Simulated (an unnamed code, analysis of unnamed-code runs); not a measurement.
# Charge state 0 of Mn_B in BP (F-43m)

One charge state (0) of a substitutional impurity in BP (F-43m), run in a cell of 64 host atoms with 1 B taken out and 1 Mn put in.

Main program and level: unnamed code; plane-wave PAW DFT, PBE+U (2 eV); relaxation and single points of a defect supercell.

## Step 1: Set-up

The cell holds 64 atoms: 31 B, 32 P and 1 Mn. Its edges and angles: a = 9.097 Å, b = 9.097 Å, c = 9.097 Å, α = 90.0°, β = 90.0°, γ = 90.0°. It derives from BP (space group F-43m). Nearest the centre at fractional (0.500, 0.500, 0.500): Mn57 at 0.00 Å, P31 at 1.97 Å, P53 at 1.97 Å, P8 at 1.97 Å, P46 at 1.97 Å, B28 at 3.22 Å, B19 at 3.22 Å, B12 at 3.22 Å.

The host's dielectric constants go in as inputs: 9.16 for the electrons alone, 9.26 with the ions, computed on the host (DFPT, PBE).

The cell's shortest repeat is 9.1 Å.

The total moment is held at 4 μB.

## Step 2: Geometry, PBE+U (2 eV)

Random displacements of about 0.05 Å break the site symmetry at the start, so that the relaxation can reach a distorted minimum if there is one. Forces are taken at the zone centre alone. The moment is locked at 4 μB to get this spin state; other moments, where tried, are runs of their own.

Contents of q0_M4.relax_smeared/input.yaml:

```yaml
crystal:
  lattice:
    - [9.09680938, 0.0, 0.0]
    - [0.0, 0.0, -9.09680938]
    - [0.0, 9.09680938, 0.0]
  atoms:
    - { symbol: B, position: [0.0, 0.0, 0.0] }
    - { symbol: B, position: [0.0, 0.25, 0.25] }
    - { symbol: B, position: [0.25, 0.0, 0.25] }
    - { symbol: B, position: [0.25, 0.25, 0.0] }
    - { symbol: P, position: [0.125, 0.125, 0.375] }
    - { symbol: P, position: [0.125, 0.375, 0.125] }
    - { symbol: P, position: [0.375, 0.125, 0.125] }
    - { symbol: P, position: [0.375, 0.375, 0.375] }
    - { symbol: B, position: [0.0, 0.0, 0.5] }
    - { symbol: B, position: [0.0, 0.25, 0.75] }
    - { symbol: B, position: [0.25, 0.0, 0.75] }
    - { symbol: B, position: [0.25, 0.25, 0.5] }
    - { symbol: P, position: [0.125, 0.125, 0.875] }
    - { symbol: P, position: [0.125, 0.375, 0.625] }
    - { symbol: P, position: [0.375, 0.125, 0.625] }
    - { symbol: P, position: [0.375, 0.375, 0.875] }
    - { symbol: B, position: [0.0, 0.5, 0.0] }
    - { symbol: B, position: [0.0, 0.75, 0.25] }
    - { symbol: B, position: [0.25, 0.5, 0.25] }
    - { symbol: B, position: [0.25, 0.75, 0.0] }
    - { symbol: P, position: [0.125, 0.625, 0.375] }
    - { symbol: P, position: [0.125, 0.875, 0.125] }
    - { symbol: P, position: [0.375, 0.625, 0.125] }
    - { symbol: P, position: [0.375, 0.875, 0.375] }
    - { symbol: B, position: [0.0, 0.5, 0.5] }
    - { symbol: B, position: [0.0, 0.75, 0.75] }
    - { symbol: B, position: [0.25, 0.5, 0.75] }
    - { symbol: B, position: [0.25, 0.75, 0.5] }
    - { symbol: P, position: [0.125, 0.625, 0.875] }
    - { symbol: P, position: [0.125, 0.875, 0.625] }
    - { symbol: P, position: [0.375, 0.625, 0.625] }
    - { symbol: P, position: [0.375, 0.875, 0.875] }
    - { symbol: B, position: [0.5, 0.0, 0.0] }
    - { symbol: B, position: [0.5, 0.25, 0.25] }
    - { symbol: B, position: [0.75, 0.0, 0.25] }
    - { symbol: B, position: [0.75, 0.25, 0.0] }
    - { symbol: P, position: [0.625, 0.125, 0.375] }
    - { symbol: P, position: [0.625, 0.375, 0.125] }
    - { symbol: P, position: [0.875, 0.125, 0.125] }
    - { symbol: P, position: [0.875, 0.375, 0.375] }
    - { symbol: B, position: [0.5, 0.0, 0.5] }
    - { symbol: B, position: [0.5, 0.25, 0.75] }
    - { symbol: B, position: [0.75, 0.0, 0.75] }
    - { symbol: B, position: [0.75, 0.25, 0.5] }
    - { symbol: P, position: [0.625, 0.125, 0.875] }
    - { symbol: P, position: [0.625, 0.375, 0.625] }
    - { symbol: P, position: [0.875, 0.125, 0.625] }
    - { symbol: P, position: [0.875, 0.375, 0.875] }
    - { symbol: B, position: [0.5, 0.5, 0.0] }
    - { symbol: B, position: [0.5, 0.75, 0.25] }
    - { symbol: B, position: [0.75, 0.5, 0.25] }
    - { symbol: B, position: [0.75, 0.75, 0.0] }
    - { symbol: P, position: [0.625, 0.625, 0.375] }
    - { symbol: P, position: [0.625, 0.875, 0.125] }
    - { symbol: P, position: [0.875, 0.625, 0.125] }
    - { symbol: P, position: [0.875, 0.875, 0.375] }
    - { symbol: Mn, position: [0.5, 0.5, 0.5], spin: 4.0 }
    - { symbol: B, position: [0.5, 0.75, 0.75] }
    - { symbol: B, position: [0.75, 0.5, 0.75] }
    - { symbol: B, position: [0.75, 0.75, 0.5] }
    - { symbol: P, position: [0.625, 0.625, 0.875] }
    - { symbol: P, position: [0.625, 0.875, 0.625] }
    - { symbol: P, position: [0.875, 0.625, 0.625] }
    - { symbol: P, position: [0.875, 0.875, 0.875] }
  host:
    repeats: [2, 2, 2]
    atoms:
      - { symbol: B, position: [0.0, 0.0, 0.0] }
      - { symbol: B, position: [0.0, 0.5, 0.5] }
      # ... 6 more atoms of the perfect host
basis:
  ecutwfc: 420
  xc_grid: 2
hamiltonian:
  xc: pbe
  hubbard: { sites: [{ species: Mn, l: d, u_eff: 2.0 }] }
kpoints:
  mp_grid: { grid: [1, 1, 1] }
magnetization:
  spin_polarized: true
  initial_magnetization: 4
  spin_locking: { lock_magnetization: hard }
scf:
  occupations: { method: fermi_dirac, width: 0.01 }
  max_iter: 100
output:
  forces: true
  charged_corrections:
    epsilon: 9.16
    static_epsilon: 9.26
    defect_position: [0.5, 0.5, 0.5]
relax:
  f_tol: 0.01
  max_steps: 80
  random_displacement: { amplitude: 0.05, seed: 6220 }
checkpoint:
  write: "../q0_M4.relax_smeared.run"
  compress: false
  write_wavefunctions: true
  write_every: 100000
```

Launch:

```sh
$ dft run input.yaml --threads 4 --pin off --max-ram 7536MiB --backend cpu --events-out ev --progress --plain --runs-dir out
```

Numbers of over 12 decimals in the logs are rounded to 6 here.

The program printed:

```text
[... repeated set-up lines and file paths are left out, and long positions are rounded to six places ...]
B: projections on atomic orbitals take those of the free atom [He] 2s2 2p1, of charge +0.00 (hamiltonian.pseudopotentials.projection_atoms); the dataset's partial waves leave at most 3.0e-9 of an orbital's norm unspanned inside its sphere
P: projections on atomic orbitals take those of the free atom [Ne] 3s2 3p3, of charge +0.00 (hamiltonian.pseudopotentials.projection_atoms); the dataset's partial waves leave at most 1.0e-7 of an orbital's norm unspanned inside its sphere
Mn: projections on atomic orbitals take those of the free atom [Ne] 3s2 3p6 3d5 4s2, of charge +0.00 (hamiltonian.pseudopotentials.projection_atoms); the dataset's partial waves leave at most 9.0e-7 of an orbital's norm unspanned inside its sphere
Engine: dft, aarch64-unknown-linux-gnu
Pseudopotentials: kind: paw
Pseudopotential: B, paw, valence charge 3, recommended cutoff 420 eV (normal), B.paw
Pseudopotential: P, paw, valence charge 5, recommended cutoff 420 eV (normal), P.paw
Pseudopotential: Mn, paw, valence charge 15, recommended cutoff 420 eV (normal), Mn.paw
Functional definition: PBE
  parameter kappa = 0.804
  parameter beta = 0.066725
  exchange = pbe_x(kappa = kappa, mu = beta*pi^2/3)
  correlation = pbe_c(beta = beta)
Crystal: 64 atoms, lattice volume = 752.779 Å³
Basis set: ecut = 420 eV, 14771 PW (Γ), exchange–correlation on 128×128×128 points (8 copies of the dense FFT grid, shifted against one another)
Bands: 200, of which v1, the nominal top of the filled ones, is band 134 counted from 1 (133 counted from 0)
Symmetry: 1 space group operations
k-points: 1
Non-local potential: B, projectors of the file, l = 0: 2, l = 1: 2, l = 2: 1
Non-local potential: P, projectors of the file, l = 0: 2, l = 1: 2, l = 2: 2
Non-local potential: Mn, projectors of the file, l = 0: 3, l = 1: 2, l = 2: 3, l = 3: 1
PAW form: soft (Blöchl's): semilocal exchange-correlation on the pseudo side does not see the compensation charge
PAW one-centre angular grid: B, 110 points (default); XC on 64 Gauss nodes
PAW one-centre angular grid: P, 110 points (default); XC on 64 Gauss nodes
PAW one-centre angular grid: Mn, 590 points (default); XC on 64 Gauss nodes
Initial density: superposition of atomic densities (chi_scale 0.1, normalization cell, long waves kept (reshape's long-wave potential 0.22 eV rms))
Starting moments: Σ|m| = 4 μB on 1 of 64 sites
Initial wavefunctions: pseudopotential atomic-orbital guess
Functional: x = pbe(κ = 0.804, μ = 0.219515), c = pbe(β = 0.066725)
SCF iter   1: F=—  HF=-32961.159550 eV  |F-HF|=—  |Δ(HF+E_count)|=         —  Δρ=9.65e-2 (↑4.78e-2 ↓9.65e-2)  dr2=2.19e2  dr2_m=8.63e0  M=4.000 μB ∫|m|=4.009 μB  β_m=0.30  ethr=3.10e-3  ⟨swp⟩=8.0  Hψ=1970  notcnv=0  defer=48
preconditioner: auto → Resta (q_TF=auto, 2.297 Å⁻¹)  ε∞=5.1  [insulator: Δε(μ)=0.067 eV  Ē_g=10.717 eV  σ=0.010 eV  W_gap=0.93  n_scr=170 (ndim 8)  ℏωp=21.8 eV  f_vac=0.000  D(μ)=6.91/eV (n_scr^D=26)  ε∞_Penn≈5.1]
spin=Collinear: Resta preconditioning applied to the charge; magnetization (m = ρ↑ − ρ↓) channel mixes plain (no charge-response kernel on spin).
SCF iter   2: F=—  HF=-32942.809724 eV  |F-HF|=—  |Δ(HF+E_count)|=    1.83e1  Δρ=7.07e-2 (↑7.07e-2 ↓4.19e-2)  dr2=9.34e1  dr2_m=2.38e0  M=4.000 μB ∫|m|=4.121 μB  β_m=0.28  ethr=3.10e-3  ⟨swp⟩=4.5  Hψ=836  notcnv=0  defer=110
SCF iter   3: F=—  HF=-32932.676637 eV  |F-HF|=—  |Δ(HF+E_count)|=    1.01e1  Δρ=3.37e-2 (↑2.46e-2 ↓3.37e-2)  dr2=3.43e1  dr2_m=9.27e-1  M=4.000 μB ∫|m|=4.143 μB  β_m=0.35  ethr=3.10e-3  ⟨swp⟩=4.5  Hψ=770  notcnv=0  defer=114
SCF iter   4: F=—  HF=-32927.795191 eV  |F-HF|=—  |Δ(HF+E_count)|=    4.88e0  Δρ=1.53e-2 (↑1.28e-2 ↓1.53e-2)  dr2=5.56e0  dr2_m=9.93e-2  M=4.000 μB ∫|m|=4.278 μB  β_m=0.46  ethr=3.10e-3  ⟨swp⟩=3.0  Hψ=750  notcnv=0  defer=117
SCF iter   5: F=—  HF=-32927.029399 eV  |F-HF|=—  |Δ(HF+E_count)|=   7.66e-1  Δρ=7.20e-3 (↑7.20e-3 ↓7.17e-3)  dr2=1.47e0  dr2_m=3.12e-2  M=4.000 μB ∫|m|=4.362 μB  β_m=0.54  ethr=2.08e-3  ⟨swp⟩=3.0  Hψ=493  notcnv=0  defer=117
SCF iter   6: F=—  HF=-32926.908288 eV  |F-HF|=—  |Δ(HF+E_count)|=   1.21e-1  Δρ=2.58e-3 (↑2.08e-3 ↓2.58e-3)  dr2=7.17e-2  dr2_m=2.37e-2  M=4.000 μB ∫|m|=4.400 μB  β_m=0.77  ethr=5.47e-4  ⟨swp⟩=3.5  Hψ=698  notcnv=0  defer=117
SCF iter   7: F=—  HF=-32926.945540 eV  |F-HF|=—  |Δ(HF+E_count)|=   3.73e-2  Δρ=1.72e-3 (↑1.72e-3 ↓7.55e-4)  dr2=2.64e-2  dr2_m=7.75e-3  M=4.000 μB ∫|m|=4.389 μB  β_m=0.88  ethr=2.68e-5  ⟨swp⟩=4.0  Hψ=533  notcnv=0  defer=117
SCF iter   8: F=—  HF=-32926.952924 eV  |F-HF|=—  |Δ(HF+E_count)|=   7.38e-3  Δρ=6.21e-4 (↑6.21e-4 ↓5.20e-4)  dr2=1.41e-2  dr2_m=7.87e-4  M=4.000 μB ∫|m|=4.371 μB  β_m=0.94  ethr=9.86e-6  ⟨swp⟩=2.5  Hψ=577  notcnv=0  defer=117
SCF iter   9: F=—  HF=-32926.953840 eV  |F-HF|=—  |Δ(HF+E_count)|=   9.16e-4  Δρ=5.24e-4 (↑3.26e-4 ↓5.24e-4)  dr2=9.32e-3  dr2_m=2.52e-4  M=4.000 μB ∫|m|=4.363 μB  β_m=0.97  ethr=5.28e-6  ⟨swp⟩=2.5  Hψ=344  notcnv=0  defer=117
SCF iter  10: F=—  HF=-32926.954222 eV  |F-HF|=—  |Δ(HF+E_count)|=   3.83e-4  Δρ=2.02e-4 (↑1.12e-4 ↓2.02e-4)  dr2=3.41e-4  dr2_m=1.38e-4  M=4.000 μB ∫|m|=4.359 μB  β_m=0.99  ethr=3.48e-6  ⟨swp⟩=3.0  Hψ=382  notcnv=0  defer=117
SCF iter  11: F=—  HF=-32926.954429 eV  |F-HF|=—  |Δ(HF+E_count)|=   2.06e-4  Δρ=5.70e-5 (↑5.70e-5 ↓4.85e-5)  dr2=1.15e-4  dr2_m=2.02e-6  M=4.000 μB ∫|m|=4.362 μB  β_m=0.90  ethr=1.27e-7  ⟨swp⟩=2.0  Hψ=676  notcnv=0  defer=117
SCF iter  12: F=—  HF=-32926.954425 eV  |F-HF|=—  |Δ(HF+E_count)|=   4.05e-6  Δρ=1.29e-5 (↑1.29e-5 ↓1.20e-5)  dr2=4.10e-6  dr2_m=3.10e-7  M=4.000 μB ∫|m|=4.362 μB  β_m=0.94  ethr=4.28e-8  ⟨swp⟩=2.5  Hψ=469  notcnv=0  defer=117
SCF iter  13: F=—  HF=-32926.954426 eV  |F-HF|=—  |Δ(HF+E_count)|=   9.63e-7  Δρ=9.92e-6 (↑9.92e-6 ↓9.59e-6)  dr2=3.01e-6  dr2_m=5.42e-8  M=4.000 μB ∫|m|=4.362 μB  β_m=0.93  ethr=9.33e-10  ⟨swp⟩=4.0  Hψ=1212  notcnv=0
SCF iter  14: F=-32926.954426 eV  HF=-32926.954426 eV  |F-HF|=1.14e-7  |Δ(HF+E_count)|=   1.07e-7  Δρ=2.67e-6 (↑2.34e-6 ↓2.67e-6)  dr2=1.56e-7  dr2_m=1.60e-8  M=4.000 μB ∫|m|=4.362 μB  ethr=9.33e-10  ⟨swp⟩=3.0  Hψ=944  notcnv=0
SCF 1 converged in 14 iterations: F = -32926.954426 eV  dr2 = 1.56e-7
  greatest PAW one-centre occupation: 1.003 electrons in one spin orbital (limit 2), on the Mn atom at site 56 (counted from 0), in its partial waves of l = 1
relax step   1: F+E_penalty+E_count = -32926.95442554 eV  Δ(F+E_penalty+E_count) = +0.000e0 eV  max|allowed force component| = 3.991e0 eV/Å  Δτ_max = 0.0000 Å  (14 SCF iters, dr2 threshold 2.50e-6 eV, accepted)
[... the SCF cycles and remarks between the steps are left out from here to the last step ...]
relax step   2: F+E_penalty+E_count = -32930.12694379 eV  Δ(F+E_penalty+E_count) = -3.173e0 eV  max|allowed force component| = 1.135e0 eV/Å  Δτ_max = 0.1955 Å  (8 SCF iters, dr2 threshold 1.00e-4 eV, accepted)
relax step   3: F+E_penalty+E_count = -32930.60268348 eV  Δ(F+E_penalty+E_count) = -4.757e-1 eV  max|allowed force component| = 1.895e-1 eV/Å  Δτ_max = 0.0749 Å  (7 SCF iters, dr2 threshold 8.05e-5 eV, accepted)
relax step   4: F+E_penalty+E_count = -32930.54143688 eV  Δ(F+E_penalty+E_count) = +6.125e-2 eV  max|allowed force component| = 6.287e-1 eV/Å  Δτ_max = 0.0863 Å  (7 SCF iters, dr2 threshold 2.24e-6 eV, rejected (line search))
relax step   5: F+E_penalty+E_count = -32930.61384474 eV  Δ(F+E_penalty+E_count) = -1.116e-2 eV  max|allowed force component| = 3.760e-2 eV/Å  Δτ_max = 0.0208 Å  (8 SCF iters, accepted)
relax step   6: F+E_penalty+E_count = -32930.61482715 eV  Δ(F+E_penalty+E_count) = -9.824e-4 eV  max|allowed force component| = 2.985e-2 eV/Å  Δτ_max = 0.0054 Å  (7 SCF iters, accepted)
relax step   7: F+E_penalty+E_count = -32930.61103029 eV  Δ(F+E_penalty+E_count) = +3.797e-3 eV  max|allowed force component| = 1.102e-1 eV/Å  Δτ_max = 0.0220 Å  (8 SCF iters, rejected (line search))
relax step   8: F+E_penalty+E_count = -32930.61560597 eV  Δ(F+E_penalty+E_count) = -7.788e-4 eV  max|allowed force component| = 1.382e-2 eV/Å  Δτ_max = 0.0107 Å  (8 SCF iters, accepted)
relax step   9: F+E_penalty+E_count = -32930.61582854 eV  Δ(F+E_penalty+E_count) = -2.226e-4 eV  max|allowed force component| = 1.105e-2 eV/Å  Δτ_max = 0.0080 Å  (7 SCF iters, accepted)
relax step  10: F+E_penalty+E_count = -32930.61548080 eV  Δ(F+E_penalty+E_count) = +3.477e-4 eV  max|allowed force component| = 3.916e-2 eV/Å  Δτ_max = 0.0053 Å  (6 SCF iters, rejected (line search))
SCF iter   1: F=—  HF=-32930.615197 eV  |F-HF|=—  |Δ(HF+E_count)|=         —  Δρ=1.83e-4 (↑1.50e-4 ↓1.83e-4)  dr2=4.60e-4  dr2_m=6.36e-5  M=4.000 μB ∫|m|=4.658 μB  β_m=0.30  ethr=1.73e-6  ⟨swp⟩=5.5  Hψ=1031  notcnv=0  defer=115
SCF iter   2: F=—  HF=-32930.615909 eV  |F-HF|=—  |Δ(HF+E_count)|=   7.12e-4  Δρ=1.30e-4 (↑1.06e-4 ↓1.30e-4)  dr2=1.94e-4  dr2_m=3.27e-5  M=4.000 μB ∫|m|=4.658 μB  β_m=0.60  ethr=1.71e-7  ⟨swp⟩=1.5  Hψ=463  notcnv=0  defer=115
SCF iter   3: F=—  HF=-32930.615926 eV  |F-HF|=—  |Δ(HF+E_count)|=   1.75e-5  Δρ=8.39e-5 (↑8.39e-5 ↓6.92e-5)  dr2=1.97e-4  dr2_m=1.95e-6  M=4.000 μB ∫|m|=4.658 μB  β_m=0.45  ethr=7.23e-8  ⟨swp⟩=2.0  Hψ=562  notcnv=0  defer=115
SCF iter   4: F=—  HF=-32930.615908 eV  |F-HF|=—  |Δ(HF+E_count)|=   1.79e-5  Δρ=1.99e-5 (↑1.60e-5 ↓1.99e-5)  dr2=8.19e-6  dr2_m=4.66e-7  M=4.000 μB ∫|m|=4.659 μB  β_m=0.52  ethr=7.23e-8  ⟨swp⟩=2.0  Hψ=559  notcnv=0  defer=115
SCF iter   5: F=—  HF=-32930.615908 eV  |F-HF|=—  |Δ(HF+E_count)|=   3.35e-7  Δρ=5.54e-6 (↑3.38e-6 ↓5.54e-6)  dr2=2.61e-7  dr2_m=7.61e-8  M=4.000 μB ∫|m|=4.659 μB  β_m=0.73  ethr=3.06e-9  ⟨swp⟩=2.5  Hψ=553  notcnv=0  defer=115
SCF iter   6: F=-32930.615909 eV  HF=-32930.615909 eV  |F-HF|=1.17e-8  |Δ(HF+E_count)|=   2.18e-7  Δρ=1.75e-6 (↑1.75e-6 ↓1.64e-6)  dr2=2.02e-8  dr2_m=1.47e-8  M=4.000 μB ∫|m|=4.659 μB  ethr=3.73e-11  ⟨swp⟩=4.5  Hψ=1213  notcnv=0
SCF 11 converged in 6 iterations: F = -32930.615909 eV  dr2 = 2.02e-8
relax step  11: F+E_penalty+E_count = -32930.61590863 eV  Δ(F+E_penalty+E_count) = -8.009e-5 eV  max|allowed force component| = 4.317e-3 eV/Å  Δτ_max = 0.0026 Å  (6 SCF iters, accepted)
NSCF: frozen V_eff on 1 k-points
the band table was solved once a step of the walk had ended and its energy, with any forces and stress, was formed, with the checks that follow a solve (1615 applications of the Hamiltonian). They found nothing against the state; [...]
SCF converged after 6 iterations
Stability checked in part: among states of this total moment the steps that led to this state did not find it unstable. No probe was made; neither looks for a lower state of another moment (fixed_total_moment; see scf.lower_state_search)
Magnetization: 4.0000 μB (136.0000 up, 132.0000 down)
Absolute magnetization: 4.6667 μB (∫|ρ↑−ρ↓|, with the PAW one-centre terms)
Spin contamination: 0.2756 ħ² per cell (⟨S²⟩ above its minimum at these occupations)
Per-site moments (μB) at R_I (Å): [(0.00162568, 0.813486), (-0.00221997, 0.811078), (-0.00395161, 0.811436), [... 61 left out ...]
Free energy (F): -32930.615909 eV
Harris-Foulkes:  -32930.615909 eV  (|F-HF|=1.17e-8)
Internal energy: -32930.615905 eV  (E = F + TS)
E sigma→0 (E₀):  -32930.615907 eV
Entropy (-TS):   -0.000003 eV (-0.000 meV/atom)
Fermi energy:    10.267136 (↑ 10.267136, ↓ 9.938002) eV
--- Per-component energies (eV) ---
  E_band       = 427.833351
  E_kinetic    = 4181.956920
  E_local      = -5323.315956  (includes V_loc(G=0)·N_el)
  E_nonlocal   = 1673.965547
  E_hartree    = 1927.999246
  E_xc         = -3122.292044
  E_vxc        = -3330.898234  (∫ρ·V_xc dr)
  E_hubbard    = 1.104424  (on-site DFT+U / exact-exchange correction)
  E_vhub       = -3.499153  (the Hubbard potential's part of the band-sum identity)
  E_paw        = -21959.468563  (= ΣΔE_a)
  E_vpaw       = -626.371863  (= ΣTr[D̂ρ^β])
  E_aug_tail   = 0.000001  (compensation charges beyond the density's cutoff)
  E_ewald      = -10310.565479
  E_smearing   = -0.000003  (= −TS)
  E_closure    = -0.000000  (closes the sum)
  Σ components = -32930.615909   (vs F -32930.615909, Δ=0.00e0)
--- Forces (eV/Å), atoms counted from 1 ---
  atom   1  B      0.00040936     0.00026199     0.00027004
  atom   2  B     -0.00101335    -0.00027154     0.00046858
  [... 5 atoms left out ...]
  atom   8  P      0.00405868     0.00335379    -0.00255689
  [... 3 atoms left out ...]
  atom  12  B      0.00070521    -0.00054479    -0.00165651
  [... 6 atoms left out ...]
  atom  19  B     -0.00023559     0.00053954     0.00128053
  [... 7 atoms left out ...]
  atom  27  B     -0.00091458     0.00030984    -0.00005062
  [... 3 atoms left out ...]
  atom  31  P      0.00028419    -0.00056269     0.00096990
  [... 10 atoms left out ...]
  atom  42  B     -0.00110205     0.00071655     0.00070192
  [... 1 atom left out ...]
  atom  44  B     -0.00024225    -0.00029554     0.00011278
  [... 1 atom left out ...]
  atom  46  P      0.00272161     0.00215292     0.00245201
  [... 6 atoms left out ...]
  atom  53  P      0.00153610    -0.00224783    -0.00027360
  [... 3 atoms left out ...]
  atom  57  Mn     0.00431788     0.00260743    -0.00259201
  [... 7 atoms left out ...]
  max |Σ_I F_I| component: 3.08e-5 eV/Å
--- Band table (eV) ---
  k-point 0 ↑: bands = ["-70.8587", "-39.6586", "-39.6433", "-39.6403", [... 192 left out ...] "15.9331", "15.9567", "15.9983", "16.0323"]
  k-point 0 ↓: bands = ["-67.3911", "-36.3101", "-36.3089", "-36.1346", [... 192 left out ...] "15.9657", "15.9862", "16.1283", "16.1284"]
Occupation matrices written to <dir>
--- The result so far, ahead of a search for a lower minimum behind the relaxation; the run's own can be another ---
--- Relaxed structure (11 steps of the walk, 8 accepted, 0 SCFs on fresh bases) ---
  F+E_penalty+E_count = -32930.61590863 eV   max|allowed force component| = 4.317e-3 eV/Å
  atoms:
    - { symbol: B, position: [-0.000215, -0.000539, 0.000553] }
    - { symbol: B, position: [-0.000147, 0.249086, 0.250291] }
    [... 5 atoms left out ...]
    - { symbol: P, position: [0.356655, 0.362422, 0.357403] }
    [... 3 atoms left out ...]
    - { symbol: B, position: [0.246314, 0.247502, 0.500367] }
    [... 6 atoms left out ...]
    - { symbol: B, position: [0.243191, 0.499832, 0.243949] }
    [... 7 atoms left out ...]
    - { symbol: B, position: [0.243308, 0.499091, 0.757046] }
    [... 3 atoms left out ...]
    - { symbol: P, position: [0.357059, 0.636129, 0.643505] }
    [... 10 atoms left out ...]
    - { symbol: B, position: [0.499954, 0.247805, 0.753760] }
    [... 1 atom left out ...]
    - { symbol: B, position: [0.753030, 0.247786, 0.500706] }
    [... 1 atom left out ...]
    - { symbol: P, position: [0.642316, 0.363240, 0.643024] }
    [... 6 atoms left out ...]
    - { symbol: P, position: [0.642605, 0.635958, 0.358006] }
    [... 3 atoms left out ...]
    - { symbol: Mn, position: [0.499079, 0.499349, 0.500109] }
    [... 71 atoms left out ...]
```

Wall time 78 s (4 threads of Arm Neoverse V2, shared host); peak memory 1.2 GiB.

[end of part 1 of 2]

[Logs are printed without paths, hosts, clocks, repeated set-up lines and the standing remarks that a program may print on its own settings, such as how far it seeks lower states.]

[Hosts, paths, dates, database ids (printed as entryN), source tags and the programs' standing remarks are cut or masked in the printed files.]

[A defect's name tells the site on which it was built; relaxed atoms can leave that site.]

[For some hosts the program warned that the k-mesh of the response run may be too coarse for force constants and the static dielectric constant; such warnings are not shown here.]
